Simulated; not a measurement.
# MgF2 (P4_2/mnm): V_Mg, q = 0, part 2 of 2

One charge state (0) of a vacancy in MgF2 (P4_2/mnm), run in a cell of 96 host atoms with 1 Mg taken out.

Plane-wave PAW DFT, PBEsol; relaxation and single points of a defect supercell.

So far: The structure; Relaxing the atoms, PBEsol.

### Step 3. Single point

Level of this step: plane-wave PAW DFT, PBEsol; single point of a neutral defect supercell on the structure relaxed with PBEsol; PAW set soft_1.

The relaxed structure is kept and the sampling changed to a 2×2×2 shifted mesh. This run also reports how far each state near the gap is spread, and the spin density at the nuclei.

The sampling is now a 2×2×2 shifted mesh.

q0_M2.point/input.yaml reads:

```yaml
crystal:
  checkpoint: "../q0_M2.relax.run"
  host: checkpoint
basis:
  ecutwfc: 420
  xc_grid: 2
hamiltonian:
  xc: pbesol
  pseudopotentials: { kind: paw, paw: { folder: soft_1 }, xc_functional: pbe }
kpoints:
  mp_grid: { grid: [2, 2, 2], shift: [0.5, 0.5, 0.5] }
magnetization:
  spin_polarized: true
  initial_magnetization: 2
  spin_locking: { lock_magnetization: hard }
scf:
  occupations: { method: fermi_dirac, width: 0.01 }
  max_iter: 80
output:
  forces: true
  eigenvalues: true
  charged_corrections:
    epsilon: [2.03, 2.03, 2.06]
    static_epsilon: [5.73, 5.73, 4.84]
    defect_position: [0.5, 0.5, 0.5]
  eigenstates: { localisation: true }
  populations: true
  efg: {}
  band_densities: [{ bands: [v1, v1] }, { bands: [c1, c1] }]
  write_density: true
  write_potential: true
  volumetric_format: npy
checkpoint:
  read: "../q0_M2.relax.run"
  write: "../q0_M2.point.run"
  compress: false
  write_wavefunctions: false
  write_every: 100000
```

Launch:

```sh
dft run input.yaml --threads 8 --pin off --max-ram 15073MiB --backend cpu --events-out ev --progress --plain --runs-dir out
```

Numbers of over 12 decimals in the logs are rounded to 6 here.

The program printed:

```text
[...]
crystal.checkpoint: the structure is that of <dir>, a `relax` run, at its step 4: its result, under pbesol at a charge of 0 e; 95 atoms read, 0 with a starting moment; crystal.structure_sha256 for this input is
[...]
Crystal: 95 atoms, lattice volume = 1055.056 Å³
Basis set: ecut = 420 eV, 20593 PW (Γ), exchange–correlation on 150×150×180 points (8 copies of the dense FFT grid, shifted against one another)
Bands: 475, of which v1, the nominal top of the filled ones, is band 379 counted from 1 (378 counted from 0)
Symmetry: 1 space group operations
[...]
k-points: 4 of 8 (time reversal used)
[...]
Stability of the state it starts from, as read at its close in the collinear treatment: not read negative (Ritz values of 1 − χ₀K, real part plus size of imaginary part, from 0.89 to 1.4, by its mixing steps under no symmetry); [...]
Starting moments: Σ|m| = 2 μB on 95 of 95 sites; this step starts from the density that it was given
[...]
iter 1 solved again at ethr=8.00e-6 eV; its pass at ethr=3.10e-3 eV (dr2=6.06e-2 eV) is discarded
SCF iter   1: F=—  HF=-110649.093229 eV  |F-HF|=—  |Δ(HF+E_count)|=         —  Δρ=3.02e-3 (↑2.87e-5 ↓3.02e-3)  dr2=6.01e-2  dr2_m=2.21e-2  M=2.000 μB ∫|m|=2.123 μB  β_m=0.30  ethr=8.00e-6  ⟨swp⟩=7.8  Hψ=22577  notcnv=0
[...]
spin=Collinear: Kerker preconditioning applied to the charge; magnetization (m = ρ↑ − ρ↓) channel mixes plain (no charge-response kernel on spin).
SCF iter   2: F=—  HF=-110649.092786 eV  |F-HF|=—  |Δ(HF+E_count)|=   4.43e-4  Δρ=3.07e-3 (↑2.86e-4 ↓3.07e-3)  dr2=8.36e-2  dr2_m=2.18e-2  M=2.000 μB ∫|m|=2.121 μB  β_m=0.29  ethr=7.92e-6  ⟨swp⟩=2.9  Hψ=5389  notcnv=0
[...]
SCF iter  29: F=-110649.089094 eV  HF=-110649.089094 eV  |F-HF|=7.92e-9  |Δ(HF+E_count)|=   2.02e-9  Δρ=8.94e-7 (↑2.78e-7 ↓8.94e-7)  dr2=1.09e-8  dr2_m=1.67e-9  M=2.000 μB ∫|m|=2.118 μB  ethr=1.35e-12  ⟨swp⟩=6.0  Hψ=16081  notcnv=0
SCF 1 converged in 29 iterations: F = -110649.089094 eV  dr2 = 1.09e-8
[...]
SCF converged after 29 iterations
[...]
Magnetization: 2.0000 μB (380.0000 up, 378.0000 down)
Absolute magnetization: 2.1184 μB (∫|ρ↑−ρ↓|, with the PAW one-centre terms)
[...]
Per-site moments (μB) at R_I (Å): [(-5.510949192525837e-5, 0.819648), (-0.000580081, 0.815243), (-3.730111177648003e-5, 0.823251), [... 92 left out ...]
Free energy (F): -110649.089094 eV
[...]
Internal energy: -110649.080287 eV  (E = F + TS)
E sigma→0 (E₀):  -110649.084691 eV
Entropy (-TS):   -0.008807 eV (-0.093 meV/atom)
Fermi energy:    1.940394 (↑ 5.527199, ↓ 1.940361) eV
[...]
--- Forces (eV/Å), atoms counted from 1 ---
  atom   1  Mg     0.00578601     0.01166920    -0.00523261
  atom   2  Mg    -0.00809337    -0.01096085     0.01036607
  [... 13 atoms left out ...]
  atom  16  Mg     0.00305169     0.02395235    -0.02351142
  [... 3 atoms left out ...]
  atom  20  F     -0.00375591    -0.01755782     0.02178896
  [... 3 atoms left out ...]
  atom  24  F     -0.01636305    -0.00537611     0.02065463
  [... 33 atoms left out ...]
  atom  58  F      0.01019945    -0.00338928    -0.00849402
  [... 7 atoms left out ...]
  atom  66  F      0.00354082    -0.00963460     0.01317220
  [... 9 atoms left out ...]
  atom  76  Mg    -0.01484146    -0.01956438     0.04092790
  atom  77  F     -0.00301016    -0.00257360    -0.00367822
  [... 1 atom left out ...]
  atom  79  F      0.01911337     0.00189151    -0.01425961
  [... 3 atoms left out ...]
  atom  83  F      0.00254517     0.01988937    -0.01508048
  [... 8 atoms left out ...]
  atom  92  F      0.00390507    -0.00714679     0.00737872
  [... 3 atoms left out ...]
  max |Σ_I F_I| component: 3.36e-5 eV/Å
--- PAW observables at the nuclei: V_zz in 10²¹ V/m², potentials from the cell's mean, atoms counted from 1 ---
  [... 30 lines on atoms farther from the defect left out ...]
  atom  16  Mg V_zz =    +0.331825   η = 0.7661   by run symmetry: allowed
            electrostatic potential = -1100.244535 V   contact ρ = 7790.602035 e/Å³   contact ρ_s (e/Å³): all electrons -0.041078, valence -0.040247
  [... 6 lines on atoms farther from the defect left out ...]
  atom  20  F  V_zz =    +1.609231   η = 0.6397   by run symmetry: allowed
[...]
atom  24  F  V_zz =    +1.628948   η = 0.6703   by run symmetry: allowed
[...]
atom  58  F  V_zz =    -4.669206   η = 0.3950   by run symmetry: allowed
[...]
atom  66  F  V_zz =    -4.672346   η = 0.3947   by run symmetry: allowed
[...]
atom  76  Mg V_zz =    +0.323546   η = 0.7673   by run symmetry: allowed
[...]
atom  77  F  V_zz =   +10.104186   η = 0.3593   by run symmetry: allowed
[...]
atom  79  F  V_zz =    -1.343347   η = 0.9587   by run symmetry: allowed
[...]
atom  83  F  V_zz =    +1.444612   η = 0.9247   by run symmetry: allowed
[...]
atom  92  F  V_zz =   +10.071673   η = 0.3619   by run symmetry: allowed
[...]
--- Band table (eV; the first three rows and the last of 8) ---
[...]
[... further k-points left out ...]
--- Löwdin populations: 95 sites ---
  site symbol       q [e]    m [muB]
     0     Mg      8.3440    -0.0002
     1     Mg      8.3420    -0.0014
  [... 13 atoms left out ...]
    15     Mg      8.3383    -0.0019
  [... 3 atoms left out ...]
    19      F      7.6120     0.2290
  [... 3 atoms left out ...]
    23      F      7.6142     0.2262
  [... 33 atoms left out ...]
    57      F      7.7689     0.0108
  [... 7 atoms left out ...]
    65      F      7.7689     0.0108
  [... 9 atoms left out ...]
    75     Mg      8.3383    -0.0019
    76      F      7.5739     0.2666
  [... 1 atom left out ...]
    78      F      7.6150     0.2252
  [... 3 atoms left out ...]
    82      F      7.6143     0.2261
  [... 8 atoms left out ...]
    91      F      7.5746     0.2658
  [... 3 atoms left out ...]
  spilling = 0.004183 (of n_electrons = 758.000000)
--- Band densities, each state counted as filled ---
  window                                       electrons  max residual (eV)  cut levels
  bands: [v1, v1]                    1.000000 + 1.000000             2.5e-7           0
  bands: [c1, c1]                    1.000000 + 1.000000             2.6e-5           0
```

Run time: 8.5 min. Hardware: 8 threads of Arm Neoverse V1, shared host; peak memory 9.2 GiB.

Under PBEsol at a 2×2×2 shifted mesh the largest force component on this structure is 0.04 eV/Å.

From eigenstates.tsv, first k-point; energies on the run's zero. The participation number counts the atoms that a state is spread over, of 95; bands count from 0.

```csv
spin,band,energy (eV),occupation,participation,largest share on,share
down,372,1.779,1.00,22.8,F92,0.12
down,373,1.805,1.00,10.2,F24,0.16
down,374,1.857,1.00,11.4,F92,0.15
down,375,1.879,1.00,12.1,F20,0.14
down,376,1.909,0.96,11.5,F79,0.14
down,377,1.925,0.82,8.3,F83,0.17
down,378,1.990,0.01,10.0,F92,0.16
down,379,2.046,0.00,18.7,F77,0.10
down,380,9.179,0.00,92.8,F5,0.01
down,381,10.603,0.00,88.0,F5,0.02
down,382,10.978,0.00,72.0,F30,0.02
up,374,1.623,1.00,20.5,F77,0.11
up,375,1.624,1.00,34.2,F81,0.07
up,376,1.634,1.00,26.1,F79,0.08
up,377,1.651,1.00,28.4,F92,0.07
up,378,1.698,1.00,53.3,F79,0.04
up,379,1.883,1.00,61.6,F19,0.02
up,380,9.171,0.00,92.9,F5,0.01
up,381,10.594,0.00,88.4,F5,0.02
up,382,10.964,0.00,72.5,F30,0.02
up,383,11.030,0.00,63.3,F6,0.03
up,384,11.102,0.00,72.1,F45,0.02
```

Valence electrons by atom (Löwdin), nearest atoms first, with the excess over far atoms of the same element, which can also hold differences between inequivalent host sites (the log counts sites from 0):

```csv
atom,distance from the centre (Å),electrons,excess
F77,2.00,7.574,-0.200
F92,2.01,7.575,-0.199
F79,2.19,7.615,-0.159
F83,2.20,7.614,-0.160
F20,2.20,7.612,-0.162
F24,2.21,7.614,-0.160
Mg76,3.03,8.338,-0.006
Mg16,3.05,8.338,-0.006
```

The largest moments in the atoms' spheres: F77 0.24, F92 0.24, F20 0.21, F24 0.20, F83 0.20, F79 0.20 μB.

Contact couplings A = (2/3) μ0 ge μB gN μN ρs / (2S h), for each element's most abundant magnetic isotope:

```csv
atom,isotope,distance from the centre (Å),contact spin density (e/Å³),A (MHz)
F20,19F,2.20,0.0574,17.9
F24,19F,2.21,0.0572,17.8
F83,19F,2.20,0.0566,17.6
F79,19F,2.19,0.0565,17.6
F77,19F,2.00,0.0424,13.2
F92,19F,2.01,0.0422,13.2
F65,19F,4.71,0.00692,2.2
F41,19F,4.71,0.00683,2.1
F57,19F,4.71,0.00665,2.1
F33,19F,4.70,0.00635,2.0
```

Spin density in the ac plane at fractional y = 0.500, through the centre, with atoms of F and Mg within 0.45 Å of it.

Ten even steps from '_' (0.00 e/Å³) to '@' (0.41 e/Å³), each cell a mean:
```
______________________________________________________________
______________________________________________________________
______________________________________________________________
..____________________________________________________________
______________________________________________________________
______________________________________________________________
______________________________________________________________
______________..__________..##++..____________________________
....________....::..________..++@@==__________________________
______________..----______________..__________________________
______________________________________________________________
______________________________________________________________
______________________________________________________________
__________________________________________....________________
__________________________..==..__________..==::..____________
..__________________________++@@%%::________..::..__________..
________________________________----__________________________
______________________________________________________________
______________________________________________________________
____________________________________________________________..
....__________________________________________________________
______________________________________________________________
______________________________________________________________
______________________________________________________________
```
Columns run along a (11.1 Å), rows up along c (13.1 Å). Atoms in or near the plane, at fractional coordinates: F at (0.28, 0.13), F at (0.25, 0.64), Mg at (0.00, 0.00), F at (0.00, 0.35), F at (0.22, 0.38), F at (0.00, 0.15), Mg at (0.00, 0.50), F at (0.00, 0.85), F at (0.22, 0.87), F at (0.99, 0.65), F at (0.78, 0.13), F at (0.78, 0.63), Mg at (0.50, 0.00), F at (0.50, 0.35) and more.

Valence density in the ac plane at fractional y = 0.500, through the centre, with atoms of F and Mg within 0.45 Å of it. It is the smooth field of the valence electrons, not physical close to the nuclei.

Ten steps, logarithmic in the rise over the least value, from '_' (0 e/Å³) to '@' (22 e/Å³), each cell a mean:
```
%%%%==..::::..____________..--%%%%**::..::::..____________..**
::--::..--++**==::______..::--::--::..::==**++--..____..::--::
++--..__::==####++::____..==****==::__..--**####==..__..--**##
%%**--..__..==++++--..__..--**%%%%++::____::++**==::..__::++%%
**++==..______..::::..____..::++**++--..____....::....____..--
..::::..________________........::::....________________......
::..______....__________..--==--....__________________..::==--
##==..__..::====::..____..==####**--..__..::----::____..--**##
%%**--..__::++####==..____::++%%%%++::..__::++****==..__..==##
==++--..____::++****--..____..--++==::..__..--**##**==..__..--
==::....______..::--::..__________....________::====--::..==**
@@**..____________________________________________........**@@
%%%%==..::::::..________________________......____________..**
::--::..--++**++::______..::::..________::====--..______..::::
**--..__..==####++::____..==****==..____..==####++::__..::++**
%%##==..__..==++++--..__..--**%%##++..____..==****--..__..==##
****==::______..::....____..::++**++--..______::::::..____..--
..::::..__________________......::::::..________________......
::..____________________..--==--....__________________..::----
##==..____..::--::..____..==####++::..__..::----::______::++##
%%##==..__..--**##++::..__::++%%%%++::____::++##**==..__..--##
++++==::____..==####++::....::==++==::..__..--**##**==..__..::
==::....______..--====--..--++++::....________::--==--::..==**
@@**..______________......--%%@@%%==______________........**@@
```
Columns run along a (11.1 Å), rows up along c (13.1 Å). Atoms in or near the plane, at fractional coordinates: F at (0.28, 0.13), F at (0.25, 0.64), Mg at (0.00, 0.00), F at (0.00, 0.35), F at (0.22, 0.38), F at (0.00, 0.15), Mg at (0.00, 0.50), F at (0.00, 0.85), F at (0.22, 0.87), F at (0.99, 0.65), F at (0.78, 0.13), F at (0.78, 0.63), Mg at (0.50, 0.00), F at (0.50, 0.35) and more.

Electrostatic potential energy in the ac plane at fractional y = 0.500, through the centre, with atoms of F and Mg within 0.45 Å of it. With pseudopotentials it is smooth inside the atoms' cores, unlike the true potential.

Values in eV, 13 rows by 16 columns, each cell a mean:
```
-29 -11   1  -2   9  10   8  -8 -29 -10   1  -2   9  10   8  -9
-17   5   3 -26 -14   7   6 -25 -18   5   3 -26 -14   7   5 -27
-16   3  10  10   6   6   5   0 -17   2  10  10   7   6   5  -1
  3   6   7   9  11  10   7  -6   3   5   7   9  10  10   6  -7
-30   3   6 -15 -16   9  10 -17 -32   1   6  -5 -18   4   7 -22
 -9   6  10   7  -7   5  12  12   6   8  10   8 -12  -9  -1 -17
-41  -7   8  10  11  11  12  12  12  12  11  11  11  10   3 -29
-11  -2  -4 -25  -1   9   8  -4   7  12   9 -15  -3   9   8  -8
-33   0   9  -3  -8   5   5 -19 -31   4  11   0 -16   4   6 -16
  2   4   9  10  10   8   6   6   2   5   9  11  10   9   6   6
-15   4   5   3   3  10   7 -23 -14   4   5   2   3  10   8 -21
-22  -1   8  -1 -31  -9   5  -5 -21   1   8  -1 -30  -9   5  -5
-25   3  10  10   8   4  -2 -36 -25   3  10  10   8   4  -2 -36
```
Columns run along a (11.1 Å; values clipped at the 3rd and 97th percentile), rows up along c (13.1 Å). Atoms in or near the plane, at fractional coordinates: F at (0.28, 0.13), F at (0.25, 0.64), Mg at (0.00, 0.00), F at (0.00, 0.35), F at (0.22, 0.38), F at (0.00, 0.15), Mg at (0.00, 0.50), F at (0.00, 0.85), F at (0.22, 0.87), F at (0.99, 0.65), F at (0.78, 0.13), F at (0.78, 0.63), Mg at (0.50, 0.00), F at (0.50, 0.35) and more.

### Step 4. Outcome

| Property | Result |
| --- | --- |
| charge | 0 |
| total moment | 2.00 μB, locked in the input |
| energy gained in the first finished relaxation of this state as set up | 1.14 eV, from the randomly displaced start |
| largest displacement from the ideal sites | 0.20 Å |
| atoms nearest to the centre | F 2.00, F 2.01, F 2.19, F 2.20, F 2.20, F 2.21 Å |
| states at the filling edge | filled in part |
| largest moment in an atom's sphere | 0.24 μB on F77; 1 other comes within a tenth of that |

In words: At charge 0 the cell relaxes by 1.14 eV from its start (a figure that depends in part on that start) in its first finished relaxation; after the last one (PBEsol) atoms stand up to 0.20 Å from the ideal sites. place-levels (PBEsol) holds charge 0 at 2 μB (lowest) and 0 μB (0.14 eV over the lowest), and puts (+1/0) at 0.00 eV (with band filling) and (0/−1) at 0.49 eV above the valence top, with a gap of 6.89 eV. The energy fell by 1.137 eV from the randomly displaced start; against the sites as typed, F20 ends farthest off, by 0.20 Å, once the mean shift is taken out. Under PBEsol at a 2×2×2 shifted mesh, some levels at the filling edge are filled in part, under a smearing of 0.01 eV. What this leaves open: PBEsol makes the gap too small and tends to spread out bound carriers.

[Logs are printed without paths, hosts, clocks, repeated set-up lines and the standing remarks that a program may print on its own settings, such as how far it seeks lower states.]

[Hosts, paths, dates, database ids (printed as entryN), source tags and the programs' standing remarks are cut or masked in the printed files.]

[A defect's name tells the site on which it was built; relaxed atoms can leave that site.]

[For some hosts the program warned that the k-mesh of the response run may be too coarse for force constants and the static dielectric constant; such warnings are not shown here.]
